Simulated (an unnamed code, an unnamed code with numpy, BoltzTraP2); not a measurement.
# BeS: polar coupling, polarons and model mobilities

Wanted: Fröhlich constants, polaron energies and a first estimate of mobilities in BeS. The cell was relaxed beforehand at this level; its volume lies 3.3 % under that of the starting entry.

Program: the unnamed code. Level of theory: DFT LDA, scalar-relativistic, plane waves, PAW. Results are calculated unless marked as measured.

Most raw output is cut from this account.

The database entry behind the starting cell differs from later determinations by our own check (0.1 to 0.3 % short, probably kX units), so it need not match the best structure at ambient conditions.

### Step 1. Starting point

The structure is cubic, space group F-43m (No. 216). Conventional cell: a = 4.796 Å, b = 4.796 Å, c = 4.796 Å, α = 90.00°, β = 90.00°, γ = 90.00°. Be has 4 S at 2.08 Å nearest. Nearest to S lie 4 Be at 2.08 Å. Farther neighbours and most contacts between anions are not listed.

### Step 2. Tighter thresholds

The runs that follow take small differences, which need a base closer to rest than an ordinary relaxation gives.

File input.yaml:

```yaml
crystal:
  lattice:
    - [0.0, 2.3982014412, 2.3982014412]
    - [2.3982014412, 0.0, 2.3982014412]
    - [2.3982014412, 2.3982014412, 0.0]
  atoms:
    - { symbol: Be, position: [0.0, 0.0, 0.0] }
    - { symbol: S, position: [0.75, 0.75, 0.75] }
kpoints:
  mp_grid: { grid: [8, 8, 8] }
hamiltonian:
  xc: lda
scf:
  occupations: { method: fixed }
output:
  forces: true
  stress: true
  eigenvalues: true
relax:
  adjacent_minimum: "off"
  f_tol: 0.001
  max_steps: 60
  cell: { stress_tol: 0.01 }
```

Launch:

```bash
$ dft run input.yaml --threads 2 --pin off --max-ram 5120MiB --backend cpu --events-out ev --progress --plain --runs-dir out
```

It took 1 s on 2 threads of Arm Neoverse V2, shared host; peak memory 0.26 GiB.

Little changed from the start: no atom moved by 0.005 Å and no cell edge by 0.1 %.

This step gave:

* free energy: -960.0189 eV
* pressure: -0.003343 GPa
* energy per atom: -480.0094 eV
* volume per atom: 13.79 Å³
* VBM k: 0, 0, 0
* CBM k: 0, -0.5, -0.5
* gap on the ground-state mesh: 2.825 eV
* direct gap on the ground-state mesh: 5.501 eV

### Step 3. Effective masses

Central differences along 13 directions give the curvature at each extremum. Two step lengths are used, which the caption names.

input.yaml, the sections that differ from step 2:

```yaml
scf:
  occupations: { method: gaussian, width: 0.01 }
  n_extra_bands: 8
output:
  eigenvalues: true
  eigenstates:
    kpoints:
      - [0.0, -0.5, -0.5]
      - [0.0, -0.496946515, -0.496946515]
      - [0.003053485, -0.5, -0.496946515]
      - [0.003053485, -0.496946515, -0.5]
      - [0.00215914, -0.49784086, -0.49568172]
      - [-0.00215914, -0.49784086, -0.5]
      - [0.00215914, -0.49568172, -0.49784086]
      - [-0.00215914, -0.5, -0.49784086]
      [... 98 more points cut here ...]
checkpoint:
  read: start.run
  write: ck
  compress: false
  write_wavefunctions: false
  write_every: 100000
# crystal, kpoints, hamiltonian: as in step 2
# relax: removed
```

Wall time 1.4 s (2 threads); peak memory 0.24 GiB.

This step gave:

```
gap                             : 2.825 eV
least direct gap at the extrema : 5.500 eV
```

Principal masses from central differences at 0.008 and 0.03 1/Å; none where several bands meet, where no mass tensor could be fitted or where the gap at the point is too small for a parabola. Band extrema:

```
      band  point  k1    k2    k3  valleys in the zone  degeneracy  E - E_VBM (eV)  direct gap there (eV)  m1 (m_e)  m2 (m_e)  m3 (m_e)  DOS mass of one valley (m_e)  conductivity mass (m_e)  non-parabolicity (1/eV)
conduction      X   0  -0.5  -0.5                    3           1           2.825                  5.615     0.276     0.276     0.798                         0.393                    0.353                        -
   valence      Γ   0     0     0                    1           3               0                    5.5         -         -         -                             -                        -                        -
```

The refined gap is 2.825 eV, within a few meV of the value on the ground-state mesh. The valence top is threefold here, which spin–orbit coupling would split.

### Step 4. Deformation potentials

Levels of different cells share no zero. Differences between bands need none; single edges are taken against the potential at the nuclei.

This step: DFT LDA, scalar-relativistic, plane waves, PAW (unnamed code with numpy post-processing).

Numbers from this step:

- bulk modulus: 102.4 GPa
- conduction volume potential: 3.033 eV, from the electrostatic potential at the nuclei
- valence volume potential: 0.751 eV, from the electrostatic potential at the nuclei
- C11: 168.9 GPa
- C12: 69.1 GPa
- C44: 87.2 GPa
- shear deformation potential b: -1.845 eV (Bir-Pikus, valence band at Γ)
- shear deformation potential d: -4.735 eV (Bir-Pikus, valence band at Γ)
- Ξu of the X valleys: 8.153 eV, Herring-Vogt Xi_u of that conduction valley
- volume deformation potential of the gap: 2.282 eV, dE_gap/dlnV
- pressure coefficient of the gap: -22.3 meV/GPa

Central differences at +-0.005; hydro per unit volume strain; trig: xy = yz = xz; mean over a degenerate set; potential at the nuclei: smooth potential under a Gaussian of 0.2 Å, mean over atoms; neither reference gives absolute potentials. Deformation, by row:

```
strain        band  point  kx (Å⁻¹)  ky (Å⁻¹)  kz (Å⁻¹)  dE/d(strain), from the electrostatic potential at the nuclei (eV)  the same from the deepest semicore band (eV)  lowest branch less the mean (eV)  highest branch less the mean (eV)
 hydro  conduction      X     -1.31         0         0                                                              3.033                                             -                                 -                                  -
 hydro     valence      Γ         0         0         0                                                              0.751                                             -                                 0                                  0
    zz  conduction      X     -1.31         0         0                                                              0.314                                             -                                 -                                  -
    zz  conduction      X         0         0     -1.31                                                              8.467                                             -                                 -                                  -
    zz     valence      Γ         0         0         0                                                              0.749                                             -                            -3.691                              1.845
  trig  conduction      X     -1.31         0         0                                                               0.01                                             -                                 -                                  -
  trig     valence      Γ         0         0         0                                                              0.001                                             -                             -16.4                              8.201
```

One per cent more volume, by uniform scaling, moves the gap of 2.82 eV by +23 meV.

### Step 5. Linear response at Γ

The response to fields and displacements at Γ gives ε∞, the Born charges and the optical modes.

This step: DFT LDA, scalar-relativistic, plane waves, PAW (unnamed code).

input.yaml, the sections that differ from step 3:

```yaml
scf:
  occupations: { method: fixed }
output:
  eigenvalues: true
phonons:
  method: dfpt
  dielectric: true
  rigid_motions: translations
# crystal, kpoints, hamiltonian: as in step 3
# checkpoint: removed
```

The job ended after 7.4 s (2 threads; peak memory 0.34 GiB; 14 s of CPU time).

Numbers from this step:

```yaml
gamma_frequencies: 0, 0, 0, 592.9, 592.9, 592.9 cm⁻¹ (negative: imaginary), no LO-TO term
point_group: -43m
```

ε∞:

```
5.43 0.00 0.00
0.00 5.43 0.00
0.00 0.00 5.43
```

ε₀ (ions relaxed, fixed cell):

```
7.14 0.00 0.00
0.00 7.14 0.00
0.00 0.00 7.14
```

Born charge (rows field, columns displacement) (e), principal values of the symmetric part by kind of site:

```
atom  atoms with these values    low  middle   high   mean
 Be1                        1   1.54    1.54   1.54   1.54
  S2                        1  -1.54   -1.54  -1.54  -1.54
```

In full for Be1:

```
1.54 0.00 0.00
0.00 1.54 0.00
0.00 0.00 1.54
```

Transverse modes. Infrared lines, with heights relative to the strongest:

```
position (cm⁻¹)  label  IR intensity ((D/A)^2/amu), degenerate modes summed, relative
            593     T2                                                            100
```

No LO-TO term; unit eigenvectors of the mass-weighted matrix. Modes at Γ, with each element's share of the kinetic energy:

```
mode  frequency (cm⁻¹)  symmetry  Be %  S %
   1               0.0        T2    22   78
   2               0.0        T2    22   78
   3               0.0        T2    22   78
   4             592.9        T2    78   22
   5             592.9        T2    78   22
   6             592.9        T2    78   22
```

Displacements in mode 4 (592.9 cm⁻¹), the largest set to 1:
```
Be1  0.00  1.00  0.00
S2   0.00 -0.28  0.00
```

The ions raise the dielectric constant from 5.43 to 7.14, as means over the axes. At Γ itself the modes leave out the LO-TO term; with it the longitudinal polar modes lie above their transverse partners.

### Step 6. Models fed with these numbers

The masses and dielectric data now enter closed formulas: Feynman's polaron for polar coupling, and, with the potentials and the stiffness, relaxation times for acoustic, polar and impurity scattering.

This step: DFT LDA, scalar-relativistic, plane waves, PAW (unnamed code with numpy post-processing).

Numbers from this step:

- electron hydrogenic level: 94.3 meV, effective-mass donor or acceptor, conductivity mass and static constant
- electron bohr radius: 10.7 Å
- hole hydrogenic level: 158 meV, effective-mass donor or acceptor, conductivity mass and static constant
- hole bohr radius: 6.4 Å
- Fröhlich estimate of the gap shift: -76.4 meV, zero-point, weak-coupling estimate
- Wannier exciton binding: 102, 59 meV, with eps_inf and with eps_static

Parabolic valleys; elastic rates added, polar scattering with in-scattering (Rode's ladder). Holes at 300 K, model:

```
n = N_ionised (cm^-3)  mobility (cm²/Vs)  |S| (uV/K)  conductivity (S/cm)  power factor (uW/cm K²)
              1.00e15                542        1140               0.0869                    0.113
              1.00e16                504         945                0.807                    0.721
              1.00e17                363         758                 5.81                     3.34
              1.00e18                160         575                 25.6                     8.47
              1.00e19               67.3         386                  108                       16
              1.00e20               54.6         180                  874                     28.3
```

Isotropic Froehlich model, one effective LO mode; binding, v, w, mass and radius near 0 K, while the mobility takes v and w at 300 K. Polarons, by row:

```
 carrier  Froehlich alpha  alpha hw (meV)  Feynman binding energy (meV)     v     w  model mass v²/w² (band masses)  radius (Å)  Hellwarth mobility at 300 K (cm²/Vs)
electron            0.351            29.6                          29.9  2.98   2.9                            1.06        46.4                                   496
    hole            0.555            46.8                          47.3  3.01  2.88                            1.09        23.3                                   180
```

300 K, model. The mobility, hole, mobility by carriers:

```
carriers (cm^-3)  mobility, hole, mobility (cm²/Vs)
          1.0e15                                542
          1.0e16                                504
          1.0e17                                363
          1.0e18                                160
          1.0e19                               67.3
          1.0e20                               54.6
```

Models at n = N_ionised = 1e16 cm^-3; no intervalley or optical deformation scattering. Electron mobility, Hellwarth polaron against temperature:

```
temperature (K)  electron mobility, Hellwarth polaron (cm²/Vs)
            100                                          1.3e5
            150                                           7290
            200                                           1840
            300                                            496
            400                                            265
            500                                            184
            700                                            120
```

Models at n = N_ionised = 1e16 cm^-3; no intervalley or optical deformation scattering. Table of hole mobility by temperature; values in cm²/Vs:

```
temperature (K)  Hellwarth polaron  acoustic  polar optical  impurity  total
            100              47700     2.0e5          4.2e5      4750   4360
            150               2650     1.1e5          16700      7670   4180
            200                668     69200           3220     10900   2030
            300                180     37700            560     18000    504
            400               96.5     24500            217     25800    208
            500               66.8     17500            120     34300    117
            700               43.8     10600             61     53000   60.2
```

Formulas: α = (e²/4πε₀ħ)(1/ε∞ − 1/ε₀)√(m/2ħω) with the density-of-states mass of one valley; Feynman's variational v and w at temperature (Ōsaka), with Hellwarth's mobility on the conductivity mass; acoustic rate ∝ D² kT g(E)/C; Brooks–Herring impurities; elastic rates added at each energy, and the polar term solved with its in-scattering on Rode's ladder of energies E ± ħω; hydrogenic level 13.6 eV · m/ε₀² on the conductivity mass. The relaxation-time rows were computed again from the same inputs, since a first pass had left out the in-scattering and read low.

The models took:

| Property | Result |
| --- | --- |
| masses from | DFT LDA, scalar-relativistic, plane waves, PAW  |
| coupling from | DFT LDA, scalar-relativistic, plane waves, PAW  |
| ε∞ | 5.429  |
| ε static | 7.137  |
| LO energy | 84.29 meV, effective (Hellwarth-Biaggio B) |
| longitudinal modulus | 198.7 GPa |
| potential reference | electrostatic potential at the nuclei  |
| electron DOS mass | 0.393 m_e, one valley and band |
| electron conductivity mass | 0.353 m_e |
| electron valleys or bands | 3  |
| hole DOS mass | 0.981 m_e, one valley and band |
| hole conductivity mass | 0.59 m_e |
| hole valleys or bands | 3  |
| hole deformation potential | 0.75 eV (0.5 at least) |

### Step 7. What came out

```json
{"electron polaron": "α = 0.351, binding 29.9 meV, Hellwarth mobility (polar modes) 496 cm²/Vs at 300 K", "hole polaron": "α = 0.555, binding 47.3 meV, Hellwarth mobility (polar modes) 180 cm²/Vs at 300 K", "hole mobility, model, 300 K, 1e17 cm⁻³": "363 cm²/Vs", "electron hydrogenic level": "94.3 meV, effective-mass donor or acceptor, conductivity mass and static constant", "electron bohr radius": "10.7 Å", "hole hydrogenic level": "158 meV, effective-mass donor or acceptor, conductivity mass and static constant", "hole bohr radius": "6.4 Å", "Fröhlich estimate of the gap shift": "-76.4 meV, zero-point, weak-coupling estimate", "Wannier exciton binding": "102, 59 meV, with eps_inf and with eps_static"}
```

In words: The relaxation-time mobilities include in-scattering, computed again from the inputs after a first pass without it. Both carriers couple weakly to the polar modes (α under 1), and a band picture holds. No relaxation-time mobility is given for the electron: the model takes no shear part into its acoustic potential for this edge. The continuum model cannot tell whether a carrier traps itself on a few atoms, as holes do in many halides and oxides. Two models stand side by side: the polaron model dresses the carrier and counts polar modes alone, while the relaxation-time model keeps the bare mass and adds acoustic and impurity scattering, so their mobilities need not agree. Hellwarth's formula also reads low where kT is well under the phonon energy, by about 3kT/2ħω. For holes at 300 K and 1e16 cm⁻³ the polar optical scattering limits the model's mobility. These are closed-form models on parabolic, isotropic bands, good for trends. They leave out intervalley, optical deformation and piezoelectric scattering, so where polar coupling is weak the mobilities can be several times too high, for holes up to ten times. Semilocal functionals usually give gaps that are too small, and light masses that are too light along with them. Without spin–orbit coupling the valence top is threefold; the coupling would split off one band and change the heavy-hole masses.

[Launcher and loader lines and one remark on files are left out of these logs.]

[Logs are printed without paths, hosts, clocks, repeated set-up lines and the standing remarks that a program may print on its own settings, such as how far it seeks lower states.]

[Hosts, paths, dates, database ids (printed as entryN), source tags and the programs' standing remarks are cut or masked in the printed files.]
